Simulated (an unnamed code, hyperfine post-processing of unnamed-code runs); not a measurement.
# Li6CoO4: paramagnetic NMR shifts, part 2 of 2

How far does Co shift the 7Li and 17O resonances of Li6CoO4 at 330 K?

What was measured: Weiss constant -8 K, effective moment 4.1 μB, 7Li shift -232 ppm at 320 K and 7Li shift 885 ppm at 320 K, in “Simulation of NMR Fermi contact shifts for Lithium battery materials: the need of an efficient hybrid functional approach” (2012; arXiv:1204.1138), quoting earlier work.

DFT, PBEsol+U, plane-wave PAW, default files, collinear spin, scalar-relativistic.

So far. Step 2 (All moments parallel): Spin density in the ac plane at fractional y = 0.000, with atoms of Co and O and Li within 0.2 Å of it.

## Step 3: One ion reversed at a time

Above the ordering point the moments are not free: their couplings set the Weiss constant, which scales every shift. Reversing one ion measures these couplings, and shows at once how much of each shift that ion sends.

input.yaml

```yaml
crystal:
  lattice:
    - [6.4741603674, 0.0, 0.0]
    - [0.0, 6.4741603674, 0.0]
    - [0.0, 0.0, 4.6073351322]
  atoms:
    - { symbol: Co, position: [0.5, 0.5, 0.5], spin: -2.4 }
    - { symbol: Co, position: [0.0, 0.0, 0.0], spin: 2.4 }
    - { symbol: O, position: [0.2641253424, 0.0, 0.7854227733] }
    - { symbol: O, position: [0.0, 0.7358746576, 0.2145772267] }
    - { symbol: O, position: [0.5, 0.2358746576, 0.2854227733] }
    - { symbol: O, position: [0.7358746576, 0.0, 0.7854227733] }
    - { symbol: O, position: [0.7641253424, 0.5, 0.7145772267] }
    - { symbol: O, position: [0.0, 0.2641253424, 0.2145772267] }
    - { symbol: O, position: [0.2358746576, 0.5, 0.7145772267] }
    - { symbol: O, position: [0.5, 0.7641253424, 0.2854227733] }
    - { symbol: Li, position: [0.717937925, 0.717937925, 0.0] }
    - { symbol: Li, position: [0.782062075, 0.217937925, 0.5] }
    - { symbol: Li, position: [0.717937925, 0.282062075, 0.0] }
    - { symbol: Li, position: [0.217937925, 0.217937925, 0.5] }
    - { symbol: Li, position: [0.282062075, 0.282062075, 0.0] }
    - { symbol: Li, position: [0.217937925, 0.782062075, 0.5] }
    - { symbol: Li, position: [0.782062075, 0.782062075, 0.5] }
    - { symbol: Li, position: [0.282062075, 0.717937925, 0.0] }
    - { symbol: Li, position: [0.0, 0.5, 0.4519632484] }
    - { symbol: Li, position: [0.0, 0.5, 0.9519632484] }
    - { symbol: Li, position: [0.5, 0.0, 0.0480367516] }
    - { symbol: Li, position: [0.5, 0.0, 0.5480367516] }
magnetization:
  spin_polarized: true
kpoints:
  mp_grid: { grid: [3, 3, 5] }
scf:
  lower_state_search: "off"
  occupations: { method: fermi_dirac, width: 0.02 }
hamiltonian:
  xc: pbesol
  hubbard: [{ species: Co, l: d, u_eff: 3.3 }]
output:
  efg:
    contact_densities: true
    quadrupole_moments_barn: { Co: 0.42, O: -0.02558, Li: -0.0401 }
  forces: false
```

On the command line:

```sh
$ dft run input.yaml --threads 8 --pin off --max-ram 16384MiB --backend cpu --events-out ev --progress --plain --runs-dir out
```

The log of the run:

```text
[a pick of lines, long numbers rounded; other set-up, energy and force rows are left out]
[...]
atom   1  Co V_zz =    +3.727594   η = 0.0000   by run symmetry: allowed   C_q = +37.8558 MHz
[...]
atom   2  Co V_zz =    +3.727590   η = 0.0000   by run symmetry: allowed   C_q = +37.8557 MHz
[...]
atom   3  O  V_zz =    +2.843859   η = 0.1207   by run symmetry: allowed   C_q = -1.7590 MHz
[...]
atom   4  O  V_zz =    +2.843859   η = 0.1207   by run symmetry: allowed   C_q = -1.7590 MHz
[...]
atom   5  O  V_zz =    +2.843820   η = 0.1206   by run symmetry: allowed   C_q = -1.7590 MHz
[...]
atom   6  O  V_zz =    +2.843859   η = 0.1207   by run symmetry: allowed   C_q = -1.7590 MHz
[...]
atom   7  O  V_zz =    +2.843820   η = 0.1206   by run symmetry: allowed   C_q = -1.7590 MHz
[...]
atom   8  O  V_zz =    +2.843859   η = 0.1207   by run symmetry: allowed   C_q = -1.7590 MHz
[...]
atom  12  Li V_zz =    -0.168338   η = 0.7490   by run symmetry: allowed   C_q = +0.1632 MHz
[...]
atom  13  Li V_zz =    -0.168328   η = 0.7489   by run symmetry: allowed   C_q = +0.1632 MHz
[...]
atom  14  Li V_zz =    -0.168338   η = 0.7490   by run symmetry: allowed   C_q = +0.1632 MHz
[...]
atom  15  Li V_zz =    -0.168328   η = 0.7489   by run symmetry: allowed   C_q = +0.1632 MHz
[...]
atom  16  Li V_zz =    -0.168338   η = 0.7490   by run symmetry: allowed   C_q = +0.1632 MHz
[...]
atom  17  Li V_zz =    -0.168338   η = 0.7490   by run symmetry: allowed   C_q = +0.1632 MHz
[...]
atom  18  Li V_zz =    -0.168328   η = 0.7489   by run symmetry: allowed   C_q = +0.1632 MHz
[...]
atom  19  Li V_zz =    -0.023047   η = 0.9799   by run symmetry: allowed   C_q = +0.0223 MHz
[...]
atom  20  Li V_zz =    -0.023060   η = 0.9817   by run symmetry: allowed   C_q = +0.0224 MHz
[...]
atom  21  Li V_zz =    -0.023060   η = 0.9817   by run symmetry: allowed   C_q = +0.0224 MHz
[...]
atom  22  Li V_zz =    -0.023047   η = 0.9799   by run symmetry: allowed   C_q = +0.0223 MHz
[...]
Occupation matrices written to <dir>
```

Wall time 13 s (8 threads of Intel Xeon at 2.80GHz (Skylake/Cascade Lake), shared host); peak memory 1 GiB.

The parallel state has -17122.8655 eV at zero smearing. Each flip reverses one ion with all its periodic images. It gives an energy and, by half the change of the contact field, the share of that set of ions in each shift at 330 K (ppm; atoms of one site can get unlike shares):

```csv
atom reversed,energy (eV),change (meV),Li(1),Li(2),O
Co1,-17122.8659,-0.5,-71 / -70,126 / 876,81 / 7650
```

In mean-field theory Θ = ΔE (S + 1) / (6 S k_B): Θ = -2 K. Couplings between an ion and its own images are missing, and in this cell images lie no farther than 1.2 times the shortest distance between magnetic ions, so couplings that may matter are lost and this Θ is not relied on. The measured Θ = -8 K is used for the shifts.

## Step 4: The ladder of functionals

Spin transfer to the ligands hangs on how far the functional delocalises the open shell, so other levels show how much the fields depend on it.

Contact fields (T) with all moments parallel; times on 8 threads of Intel Xeon at 2.80GHz (Skylake/Cascade Lake), shared host.

```csv
level,moment (μB),time,Li(1),Li(2),O
PBEsol +U Co 3.3 eV,6.00,11 s,-0.0425,0.302,2.33
PBEsol,6.00,11 s,-0.0531,0.381,2.60
```

Not finished: PBEsol+U on JTH files (refused after 0.06 s).

## Step 5: Shifts at temperature

The shift is δ = B · g μB (S + 1) / (3 k_B (T − Θ)) with g = 2; at 330 K and Θ = -8 K one tesla gives 3312 ppm. The anisotropy is a sum over point dipoles on the Co ions, scaled alike; on atoms bound to Co, spin in their own p shell adds an anisotropy that this leaves out.

```csv
site,nucleus,δ_iso (ppm),reduced anisotropy (ppm),asymmetry
Li(1),7Li,-141,1120,0.78
Li(2),7Li,1000,505,0.63
O,17O,7730,2180,0.07
```

The reduced anisotropy is δ_zz − δ_iso, with zz the principal value farthest from δ_iso.

7Li MAS at 11.7 T (193.6 MHz), 62.5 kHz, 330 K; contact and dipolar shift alone, no orbital or quadrupolar part; lines under 1.5 % of the strongest are left out. Lines of the NMR spectrum (strongest = 100):

```csv
position (ppm),label,intensity
-1431.9,Li(1) -4,3.0
-1109.1,Li(1) -3,13
-786.3,Li(1) -2,35
-463.5,Li(1) -1,79
-140.7,Li(1) centre,55
182.1,Li(1) +1,55
355.6,Li(2) -2,2.9
504.9,Li(1) +2,37
678.4,Li(2) -1,24
827.7,Li(1) +3,17
1001.2,Li(2) centre,100
1150.5,Li(1) +4,4.5
1324.0,Li(2) +1,18
1646.8,Li(2) +2,5.2
```

17O MAS at 11.7 T (67.6 MHz), 62.5 kHz, 330 K; contact and dipolar shift alone, no orbital or quadrupolar part; lines under 1.5 % of the strongest are left out. NMR lines, with heights relative to the strongest:

```csv
position (ppm),label,intensity
5883.6,O -2,6.9
6808.7,O -1,64
7733.9,O centre,100
8659.0,O +1,30
9584.1,O +2,20
10509.2,O +3,3.1
```

## Step 6: Calculated and measured

```csv
quantity,T (K),measured,calculated
Weiss constant (K),-,-8,-1.5
"effective moment (μB, spin only)",-,4.1,3.87
7Li shift of Li(1) (ppm),320,-232,-145
7Li shift of Li(2) (ppm),320,885,1030
```

Shifts are scaled to the temperature of each measurement with the measured Θ. Measured shifts also hold the orbital part, which is left out here. Where the paper names no sites, lines are matched to sites by their order.

## Step 7: Summary of results

| Property | Result |
| --- | --- |
| spin of Co | 1.50 |
| Weiss constant, mean field (rough, not used) | -2 K |
| 7Li contact shift at 330 K, Θ = -8 K | -141, 1000 ppm |
| 17O contact shift at 330 K, Θ = -8 K | 7730 ppm |

**Reading.** At 330 K the Co moments shift 7Li on Li(1) by -141 ppm, 7Li on Li(2) by 1000 ppm and 17O on O by 7730 ppm, scaled with the measured Θ. The measured effective moment, which comes from the same fit as the measured Θ, would scale all shifts by 1.12 more. Verdict, on shifts over 150 ppm: 7Li is off by -37 % to +17 %. The calculated Θ is 6 K off the measured one, which scales the shifts. Over the levels shown that keep the moment, the field at Li(1) runs from -0.0531 T (PBEsol) to -0.0425 T (PBEsol +U Co 3.3 eV). 1 further run of this session (trial settings, or flips that did not finish) is not shown. The shift of Li(1) is negative: the spin density at the nucleus is opposite to the Co moments, the mark of spin polarisation outweighing delocalisation. All this holds only well above the ordering temperature and the strongest exchange, neither of which is computed. The orbital (chemical) shift and the pseudocontact shift from g anisotropy are not included. The moment is taken as spin only; Co in this state can carry an orbital part, which raises the real effective moment. For anions bound to the magnetic ion the point-dipole anisotropy lacks the spin in their own p orbitals, and their lines are broad and relax fast. On O total and valence fields differ by over a quarter of the total (by up to 0.40 times the total); that core part hangs on the functional and on the program's treatment of the cores, and where it exceeds the total neither size nor sign of the shift is settled. The dipole sum is for a spherical crystallite; bulk susceptibility, which broadens real lines, and quadrupolar couplings are left out.

[Logs are printed without paths, hosts, clocks, repeated set-up lines and the standing remarks that a program may print on its own settings, such as how far it seeks lower states.]

[Hosts, paths, dates, database ids (printed as entryN), source tags and the programs' standing remarks are cut or masked in the printed files.]
